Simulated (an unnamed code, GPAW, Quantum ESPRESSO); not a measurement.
# Bands by layer and vacuum level of bilayer T-SnBr2

Wanted: the bands by layer, the work function or ionisation potential, and valence spectra of bilayer T-SnBr2. Spin–orbit coupling is left out of the bands unless a step names it.

Calculated with the unnamed code, Quantum ESPRESSO 7.5 and GPAW 26.7.0; DFT, LDA, plane-wave PAW, default files, scalar-relativistic, in the first sound run; inputs show where later runs differ.

Report form: the programs' logs are mostly left out.

## 1. The structure

It takes space group P-3m1 (No. 164, trigonal). The conventional cell has a = 4.330 Å, b = 4.330 Å, c = 6.560 Å, α = 90.00°, β = 90.00°, γ = 120.00°. Sn has 6 Br at 3.01 Å nearest. Nearest to Br lie 3 Sn at 3.01 Å. Farther neighbours and most contacts between anions are not listed.

Coordinates:

```cif
data_structure
_symmetry_space_group_name_H-M 'P 1'
_symmetry_Int_Tables_number 1
_cell_length_a 4.3298
_cell_length_b 4.3298
_cell_length_c 6.5599
_cell_angle_alpha 90.000
_cell_angle_beta 90.000
_cell_angle_gamma 120.000
_cell_volume 106.50
loop_
_atom_site_label
_atom_site_type_symbol
_atom_site_fract_x
_atom_site_fract_y
_atom_site_fract_z
_atom_site_occupancy
Sn1 Sn 0.00000 0.00000 0.50000 1
Br2 Br 0.33333 0.66667 0.75500 1
Br3 Br 0.66667 0.33333 0.24500 1
```

## 2. The crystal that the slab is cut from

The crystal itself, as given and without relaxation, is the reference for what the surface changes.

The input, input.yaml:

```yaml
crystal:
  lattice:
    - [4.3298098377, 0.0, 0.0]
    - [-2.1649049189, 3.749725313, 0.0]
    - [0.0, 0.0, 6.55990546]
  atoms:
    - { symbol: Sn, position: [0.0, 0.0, 0.5] }
    - { symbol: Br, position: [0.3333333333, 0.6666666667, 0.75500383] }
    - { symbol: Br, position: [0.6666666667, 0.3333333333, 0.24499617] }
kpoints:
  mp_grid: { grid: [6, 6, 4] }
scf:
  occupations: { method: fermi_dirac, width: 0.02 }
  n_extra_bands: 12
hamiltonian:
  xc: lda
  pseudopotentials: { kind: paw }
output:
  forces: true
  stress: true
  efg: { contact_densities: true }
  dos:
    projected: true
    de: 0.05
    e_range: [-30, 12]
    nscf_kmesh: { grid: [12, 12, 6] }
```

Launch:

```sh
> dft run input.yaml --threads 4 --pin off --max-ram 12288MiB --backend cpu --events-out ev --progress --plain --runs-dir out
```

Run time: 6.1 s. Hardware: 4 threads of Intel Xeon Platinum 8375C at 2.90GHz (Ice Lake), shared host; peak memory 0.7 GiB; 16 s of CPU time.

Numbers from this step:

| Quantity | Value |
| --- | --- |
| free energy | -11269.2663 eV |
| Fermi energy | 3.771 eV |
| symmetry operations | 12 |
| pressure | -2.086 GPa |
| gap on the k-mesh | 1.753 eV |
| zero of energy | valence-band maximum |
| share of occupied states in no projected shell | 0.0029 of the occupied states in the window |

The spectra weight each projected shell by its atomic cross section (Dirac–Hartree–Slater) and angular factor, for unpolarised light with the analyser at 90° from the beam. Broadening, on top of any smearing of the DOS itself: a Gaussian of 0.1 eV and a Lorentzian of 0.2 eV plus 0.05 times the binding energy (full widths), Fermi edge at 77 K. Curves are cut 10 eV under the photon energy, above any shell that the free atom's threshold puts out of reach, or at the lower edge of the window: 11.2 eV at 21.2 eV, 22.2 eV at 150 eV, 22.2 eV at 1486.7 eV and 22.2 eV at 5414.7 eV. Dipole terms alone, which is rough above 3 keV; no background, satellites or final-state effects.

How the area divides among the shells (%):

```csv
shell,21.2 eV,150 eV,1486.7 eV,5414.7 eV
Sn 5s,0.0,6.3,2.6,7.9
Sn 5p,2.4,1.4,1.1,2.3
Sn 4d,0.0,29.7,67.7,41.3
Br 4s,0.0,27.3,10.1,26.6
Br 4p,97.6,35.3,18.5,22.0
```

Cross sections used, in Mb an electron:

```csv
shell,21.2 eV,150 eV,1486.7 eV,5414.7 eV
Sn 5s,0.0091,0.020,6.1e-4,5.4e-5
Sn 5p,0.64,0.0077,3.7e-4,2.2e-5
Sn 4d,-,0.036,0.0037,7.0e-5
Br 4s,-,0.046,0.0013,9.5e-5
Br 4p,3.2,0.026,8.7e-4,3.2e-5
```

## 3. Relaxation

System of this step: SnBr2. The cell holds 6 atoms: 4 Br and 2 Sn. Cell: a = 4.330 Å, b = 4.330 Å, c = 24.906 Å, α = 90.0°, β = 90.0°, γ = 120.0°. It derives from SnBr2. How the cell was made: sheets cut from a layered crystal; 2 sheets. Regions: L1, 1 atom (1 Br); L2, 1 atom (1 Sn); L3, 1 atom (1 Br); rest, 3 atoms (2 Br and 1 Sn). Vacuum lies along c.

Levels and vacuum steps follow bond lengths, so the atoms are relaxed first. A dispersion term is on, which sets the spacing of the sheets. Its parameters are those fitted for PBE, a rough choice beside LDA, which binds strongly by itself.

The input, input.yaml:

```yaml
crystal:
  lattice:
    - [4.329809838, 0.0, 0.0]
    - [-2.164904919, 3.749725313, 0.0]
    - [0.0, 0.0, 24.9055074935]
  atoms:
    - { symbol: Br, position: [0.333333333, 0.666666667, 0.698861788] }
    - { symbol: Sn, position: [0.0, 0.0, 0.63169588] }
    - { symbol: Br, position: [0.666666667, 0.333333333, 0.564529972] }
    - { symbol: Br, position: [0.333333333, 0.666666667, 0.435470028] }
    - { symbol: Sn, position: [0.0, 0.0, 0.36830412] }
    - { symbol: Br, position: [0.666666667, 0.333333333, 0.301138212] }
kpoints:
  mp_grid: { grid: [6, 6, 1] }
scf:
  occupations: { method: fermi_dirac, width: 0.02 }
  n_extra_bands: 8
hamiltonian:
  xc: lda
  pseudopotentials: { kind: paw }
  dispersion: d3bj
output:
  forces: true
  write_potential: true
  volumetric_format: []
relax:
  f_tol: 0.03
  max_steps: 45
```

Run time: 11 s. Hardware: 4 threads; peak memory 0.97 GiB; 39 s of CPU time.

The steps of the relaxation:

```csv
step,energy less that of the first step (eV),largest force component (eV/Å)
1,0.0000,0.3798
2,-0.0908,0.0894
3,-0.1647,0.0677
4,-0.1960,0.0864
5,-0.1978,0.0086
6,-0.1978,0.0089
```

The run keeps the 12 symmetry operations that it works with, so distortions that break them were not tested.

The atoms that moved most (Å):

```csv
atom,dx,dy,dz,length
Br1,0.000,0.000,-0.579,0.579
Br6,0.000,0.000,0.579,0.579
Sn5,0.000,0.000,0.475,0.475
Sn2,0.000,0.000,-0.475,0.475
Br4,0.000,0.000,0.369,0.369
Br3,0.000,0.000,-0.369,0.369
```

Final coordinates:

```xyz
6
Lattice="4.3298 0.0000 0.0000 -2.1649 3.7497 0.0000 0.0000 0.0000 24.9055" Properties=species:S:1:pos:R:3
Br    0.0000    2.4998   16.8269
Sn    0.0000    0.0000   15.2576
Br    2.1649    1.2499   13.6909
Br    0.0000    2.4998   11.2146
Sn    0.0000    0.0000    9.6479
Br    2.1649    1.2499    8.0786
```

This step gave:

| Property | Result |
| --- | --- |
| free energy | -22539.8240 eV |
| Fermi energy | -0.5099 eV |
| gap on the k-mesh | 1.451 eV |
| ionisation potential, upper face | 6.186 eV |
| upper vacuum level less the lowest empty level (Kohn–Sham affinity) | 4.736 eV |
| ionisation potential, lower face | 6.186 eV |

Moves this large partly reflect the lattice, which isn't this functional's own: the parent crystal stands at -2.1 GPa.

## 4. Layer-resolved bands, DOS and potential

This is the main run. States are solved along the surface zone's path and weighed by where they lie along the normal, since photoemission sees the top layers.

The input, input.yaml:

```yaml
crystal:
  lattice:
    - [4.3298098378, 0.0, 0.0]
    - [-2.1649049189, 3.7497253131, 0.0]
    - [0.0, 0.0, 24.9055074935]
  atoms:
    - { symbol: Br, position: [0.3333333333, 0.6666666667, 0.675628366] }
    - { symbol: Sn, position: [0.0, 0.0, 0.6126205708] }
    - { symbol: Br, position: [0.6666666667, 0.3333333333, 0.5497150145] }
    - { symbol: Br, position: [0.3333333333, 0.6666666667, 0.4502849855] }
    - { symbol: Sn, position: [0.0, 0.0, 0.3873794292] }
    - { symbol: Br, position: [0.6666666667, 0.3333333333, 0.324371634] }
kpoints:
  mp_grid: { grid: [6, 6, 1] }
scf:
  occupations: { method: fermi_dirac, width: 0.02 }
  n_extra_bands: 12
hamiltonian:
  xc: lda
  pseudopotentials: { kind: paw }
output:
  forces: true
  write_potential: true
  volumetric_format: []
  efg: { contact_densities: true }
  dos:
    projected: true
    de: 0.05
    e_range: [-30, 12]
    method: { smearing: { sigma: 0.12, scheme: gaussian } }
  eigenstates:
    kpoints:
      - [0.33333333, 0.33333333, 0.0]
      - [0.31666667, 0.31666667, 0.0]
      - [0.3, 0.3, 0.0]
      - [0.28333333, 0.28333333, 0.0]
      - [0.26666667, 0.26666667, 0.0]
      - [0.25, 0.25, 0.0]
      # [... 40 more points ...]
      - [0.36666667, 0.26666667, 0.0]
      - [0.35, 0.3, 0.0]
    e_range: [-8.0, 6.0]
    unfold:
      supercell_matrix: [[1, 0, 0], [0, 1, 0], [0, 0, 1]]
      layers:
        axis: 3
        edges: [0.163764, 0.418832, 0.418932, 0.581068, 0.581168, 0.836235]
```

The job ended after 13 s (4 threads; peak memory 1.1 GiB; 48 s of CPU time).

This step gave:

| Property | Result |
| --- | --- |
| free energy | -22538.4942 eV |
| share of occupied states in no projected shell | 0.0032 of the occupied states in the window |

A(k,E), total over k along the path and E. Zero: valence-band maximum.

Ten even steps from '_' (0.1 eV⁻¹) to '@' (8.5 eV⁻¹), each cell a mean:
```
________________..::::::::::::::............______......____
__________________________________________..........________
::::::::....__________________________..::::------::::::::::
++++==--::::--::..______________..::==++==----::------==++++
::::::--====--::--================--::..__________..::--::::
________..::----::::....::::..........::::::::::::::..______
______________..::::..______..::::::......__________________
____________________..::::::::______________________________
____________________________________________________________
____________________________________________________________
..::::::::::::::............................______..::::::..
....________......::::......::::::........::::::::..........
::::::::::::::::::::::::----::::::::::..................::::
::::--------==++++**##@@@@@@##**++====++++++++++++====--::::
::::::----======++******++****##**++==------------::::::::::
::--------========::..______..::----==============--------::
++++====----::..__________________..::::::::::::::--====++++
::::::....____________________________..................::::
____________________________________________________________
____________________________________________________________
______________....::::::::::::::....________________________
::::::::::::::::....____________....::::::::::::::::::::::::
```
Columns: k along the path (Å⁻¹) from 0 to 2.29; rows upwards: E (eV) from -6.97 to 5.94.

A(k,E), top over k along the path and E. Zero: valence-band maximum.

Ten even steps from '0' (0.04 eV⁻¹) to '9' (2.74 eV⁻¹), each cell a mean:
```
000000011233333221111100011000
000000000000000000000111110000
222221000000000000012333332222
655433332000000013454433344456
223454334555555554210000012322
000012332222222221122222221000
000000012210001222111000000000
000000000012221000000000000000
000000000000000000000000000000
000000000000000000000000000000
122222221100000111111100012221
110000111221112221111222211111
111111111223332221111111111111
222333445679997654445555543322
222344445554345665433333332222
233333443100000123333333333332
544332210000000001122222233445
111100000000000000001111111111
000000000000000000000000000000
000000000000000000000000000000
000000012222322221000000000000
223333221100000112233332222222
```
Columns: k along the path (Å⁻¹) from 0 to 2.29; rows upwards: E (eV) from -6.97 to 5.94.

A(k,E), middle over k along the path and E. Zero: valence-band maximum.

Values in eV⁻¹, 12 rows by 16 columns, each cell a mean:
```
0.10 0.14 0.20 0.19 0.10 0.05 0.05 0.05 0.08 0.26 0.38 0.42 0.44 0.42 0.35 0.11
1.02 0.77 0.55 0.39 0.13 0.06 0.05 0.05 0.08 0.23 0.63 0.81 0.83 0.85 0.87 1.01
0.49 0.73 0.90 0.83 0.73 0.68 0.65 0.67 0.72 0.73 0.48 0.35 0.35 0.49 0.62 0.50
0.05 0.06 0.10 0.30 0.61 0.56 0.35 0.45 0.61 0.53 0.44 0.40 0.38 0.22 0.07 0.05
0.05 0.05 0.05 0.06 0.07 0.19 0.41 0.30 0.10 0.07 0.06 0.05 0.05 0.05 0.05 0.05
0.50 0.53 0.54 0.49 0.37 0.28 0.29 0.28 0.31 0.37 0.36 0.28 0.21 0.32 0.50 0.50
0.53 0.48 0.49 0.59 0.72 0.74 0.60 0.67 0.77 0.68 0.57 0.59 0.66 0.57 0.47 0.53
1.00 1.06 1.21 1.45 1.76 2.37 3.06 2.75 1.99 1.53 1.44 1.40 1.37 1.28 1.11 1.01
1.12 1.20 1.24 1.33 1.36 0.95 0.43 0.66 1.22 1.42 1.35 1.29 1.27 1.30 1.20 1.12
0.98 0.89 0.72 0.41 0.14 0.08 0.06 0.07 0.10 0.30 0.52 0.61 0.64 0.67 0.86 0.98
0.08 0.07 0.07 0.06 0.06 0.07 0.07 0.07 0.06 0.06 0.06 0.07 0.08 0.08 0.07 0.08
0.32 0.34 0.37 0.37 0.37 0.35 0.34 0.35 0.36 0.37 0.37 0.36 0.34 0.34 0.33 0.32
```
Columns: k along the path (Å⁻¹) from 0 to 2.29; rows upwards: E (eV) from -6.97 to 5.94.

Peaks of A(k,E) at the labelled points: for each region the eleven nearest the zero at most, each over 6 % of that point's highest, and the highest may be left out; weight and spread sum the levels within three half widths or 0.3 eV, so near peaks share levels. Peaks of the spectral function, the first 40 of 91 rows:

```csv
point,weight on,E (eV),A (1/eV),weight near the peak,rms spread of levels (eV)
K,total,-6.89,3.882,2,0.048
K,total,-4.11,4.893,2,0
K,total,-3.61,6.984,3,0.01
K,total,-3.15,3.017,2,0.231
K,total,-2.33,4.662,2,0
K,total,-1.65,4.583,2,0
K,total,-0.51,2.432,1,0
K,total,-0.01,2.382,1,0
K,total,3.63,4.949,3,0.206
K,total,4.11,7.35,4,0.088
K,top,-6.89,1.472,0.759,0.048
K,top,-4.11,1.241,0.482,0
K,top,-3.61,2.326,1.018,0.009
K,top,-3.15,0.916,0.549,0.23
K,top,-2.33,1.622,0.708,0
K,top,-1.65,1.219,0.52,0
K,top,-0.51,0.784,0.327,0
K,top,-0.01,0.704,0.292,0
K,top,3.63,1.869,1.064,0.195
K,top,4.11,2.52,1.332,0.083
K,middle,-6.91,0.941,0.48,0.048
K,middle,-4.11,2.409,1.035,0
K,middle,-3.61,2.329,0.963,0.011
K,middle,-3.15,1.184,0.901,0.23
K,middle,-2.33,1.417,0.584,0
K,middle,-1.65,2.143,0.958,0
K,middle,-0.51,0.863,0.346,0
K,middle,-0.01,0.973,0.415,0
K,middle,3.63,1.207,0.871,0.218
K,middle,4.11,2.306,1.332,0.096
Γ,total,-6.27,3.434,2,0.075
Γ,total,-2.39,8.575,9,0.179
Γ,total,-2.11,11.9,10,0.224
Γ,total,-1.29,3.005,2,0.217
Γ,total,-0.49,2.417,1,0
Γ,total,1.47,2.91,2,0.118
Γ,total,1.65,2.918,2,0.118
Γ,total,3.07,5.72,4,0.114
Γ,total,3.25,5.715,4,0.114
Γ,total,5.67,4.201,2,0.027
```

The DOS has structure finer than the step of the table below, so its rows give means over 1 eV, whole bins alone (the curve runs from -22.7 to 7.06 eV). Peaks (eV: height): total -20.8: 87.9, -14.2: 16.8, -2.1: 10.8; Br 4p -3.0: 6.69, -2.1: 10.4, -1.7: 10.2, -0.4: 6.23; Sn 5s -6.8: 6.11, -0.4: 2.29; Sn 5p -14.3: 1.25, -3.6: 1.94, 3.1: 5.69, 4.0: 6.86; Br 4s -14.2: 15.7.

Table of DOS by E, zero at the valence-band maximum; means over each step; values in states/eV/cell:

```csv
E (eV),total,Br 4p,Sn 5s,Sn 5p,Br 4s,Sn 4d
-22,0,0,0,0,0,0
-21,20.0,0.0177,1.1e-4,0.00153,0.0151,20.0
-20,0.0110,0,0,0,0,0.0110
-19,0,0,0,0,0,0
-18,0,0,0,0,0,0
-17,0,0,0,0,0,0
-16,0,0,0,0,0,0
-15,2.38,0.0122,0.105,0.204,2.05,0.00178
-14,5.62,0.0121,0.0456,0.392,5.15,0.0147
-13,0,0,0,0,0,0
-12,0,0,0,0,0,0
-11,0,0,0,0,0,0
-10,0,0,0,0,0,0
-9,0,0,0,0,0,0
-8,0,0,0,0,0,0
-7,3.17,0.910,2.15,0.00524,0.0992,3.9e-4
-6,0.828,0.226,0.522,0.00194,0.0753,1.2e-4
-5,0.0605,0.0415,2.6e-4,0.0177,7.7e-4,0
-4,4.21,3.07,0.0195,1.04,0.0563,0.00169
-3,6.67,5.43,0.0322,1.11,0.0593,0.00317
-2,8.73,8.30,0.0449,0.284,0.0279,0.0112
-1,2.06,1.55,0.445,0.0206,0.0121,7.9e-4
0,2.28,1.62,0.599,0.0215,0.00675,3.7e-4
1,0.0397,3.8e-4,7.8e-5,0.0328,0.00522,0
2,1.08,0.118,0.00147,0.832,0.0962,0
3,4.45,0.818,0.00431,3.23,0.219,2.3e-4
4,5.98,1.50,0.00237,4.03,0.0911,1.5e-4
5,0.760,0.149,8.1e-4,0.275,0.00592,0
6,3.76,0.0291,0.00212,0.0309,0.00114,0
```

Sums over each group's atoms; a table of it gives point samples, which can step over narrow peaks. DOS of the group against E, zero at the valence-band maximum; 7 of 12 lines; values in states/eV:

```csv
E (eV),other layers: Br 4p,layer 1: Br 4p,layer 3: Br 4p,layer 2: Sn 5s,other layers: Sn 5s,layer 2: Sn 5p,other layers: Sn 5p
-16,0,0,0,0,0,0,0
-14,0.00272,3.2e-4,0.00239,0.00535,0.00535,0.0650,0.0650
-12,0,0,0,0,0,0,0
-10,0,0,0,0,0,0,0
-8,0,0,0,0,0,0,0
-6,0.0148,0.00790,0.00685,0.0356,0.0356,4.9e-5,4.9e-5
-4,1.19,0.418,0.771,0.00424,0.00424,0.402,0.402
-2,4.52,2.59,1.93,0.0293,0.0293,0.111,0.111
0,0.185,0.0841,0.101,0.0681,0.0681,0.00141,0.00141
2,0.0422,0.0239,0.0184,8.3e-4,8.3e-4,0.379,0.379
4,1.12,0.562,0.560,0.00155,0.00155,3.01,3.01
6,0.0110,0.00502,0.00597,5.6e-4,5.6e-4,0.0138,0.0138
```

Simulated valence spectra by photon energy, shown to 13 eV, since a deeper line would dwarf them at some energies; the 100 % can be that line's tail at the edge; this run's widths, added to any smearing of the DOS itself: Gaussian 0.45 eV, Lorentzian 0.1 eV plus 0.03 an eV of depth. The intensity by binding energy, zero at the valence-band maximum; values in % of the maximum within 13 eV:

```csv
binding energy (eV),21.2 eV,40.8 eV,1486.7 eV,5950 eV
-1,0.779,0.811,1.18,1.41
0,12.6,12.0,17.0,24.4
1,15.1,14.6,18.6,24.3
2,96.4,93.8,97.9,98.2
3,64.8,59.9,71.5,77.8
4,30.5,25.8,37.2,43.1
5,2.62,2.47,4.08,5.51
6,3.16,3.94,9.63,21.1
7,9.25,11.4,28.7,66.5
8,0.650,0.967,2.44,4.42
9,0.282,0.595,1.66,2.49
10,0.176,0.564,1.76,2.58
11,0.125,0.652,2.26,3.55
12,-,0.920,3.55,6.35
```

Maxima picked by a test of local sharpness, so broad peaks and shoulders can be missing; peaks within 0.45 eV of a curve's cut are left out. Valence peaks, by row:

```csv
photon energy (eV),binding energy (eV),height (% of the maximum within 13 eV),main shell,its share (%)
21.2,6.718,12.61,Br 4p,99.76
21.2,2.168,100,Br 4p,99.2
21.2,0.4678,41.97,Br 4p,99.72
40.8,20.82,185.1,Sn 4d,99.86
40.8,14.37,23.51,Br 4s,91.58
40.8,6.718,15.64,Br 4p,72.85
40.8,2.168,100,Br 4p,98.92
40.8,0.4678,40.21,Br 4p,94.91
1487,20.82,586.5,Sn 4d,99.88
1487,14.37,114,Br 4s,94.55
1487,6.718,39.68,Sn 5s,58.1
1487,2.118,100,Br 4p,96.42
1487,0.4678,55.87,Br 4p,77.04
5950,20.82,283.5,Sn 4d,99.48
5950,14.37,283.9,Br 4s,97.01
5950,6.718,92.6,Sn 5s,77.27
5950,2.118,100,Br 4p,93.28
5950,0.4678,80.97,Br 4p,52.47
```

The planar mean, electrostatic potential oscillates, so the rows of the table below give means over windows of 1 Å about each position, cut where the curve ends. Its maxima inside the range that stand out by 2 % of the span (Å: eV): 9.7: 0.578, 12.5: 4.76, 15.2: 0.578. Its minima: 8.2: -5.64, 11.2: -5.64, 13.7: -5.64, 16.7: -5.64.

From the valence-band maximum. Table of planar mean, electrostatic potential by z; means over each step:

```csv
z (Å),"planar mean, electrostatic potential (eV)"
0,6.19
1,6.19
2,6.19
3,6.19
4,6.19
5,6.18
6,6.11
7,4.38
8,-4.05
9,-1.64
10,-0.628
11,-4.48
12,1.88
13,1.03
14,-4.26
15,-0.421
16,-2.07
17,-3.53
18,4.84
19,6.13
20,6.18
21,6.19
22,6.19
23,6.19
24,6.19
```

[end of part 1 of 3]

[Logs are printed without paths, hosts, clocks, repeated set-up lines and the standing remarks that a program may print on its own settings, such as how far it seeks lower states.]

[Hosts, paths, dates, database ids (printed as entryN), source tags and the programs' standing remarks are cut or masked in the printed files.]

[Maps of the electrostatic potential energy from the unnamed code leave out the sawtooth potential of an applied field or a dipole correction, so their vacuum need not be flat; work functions include it.]
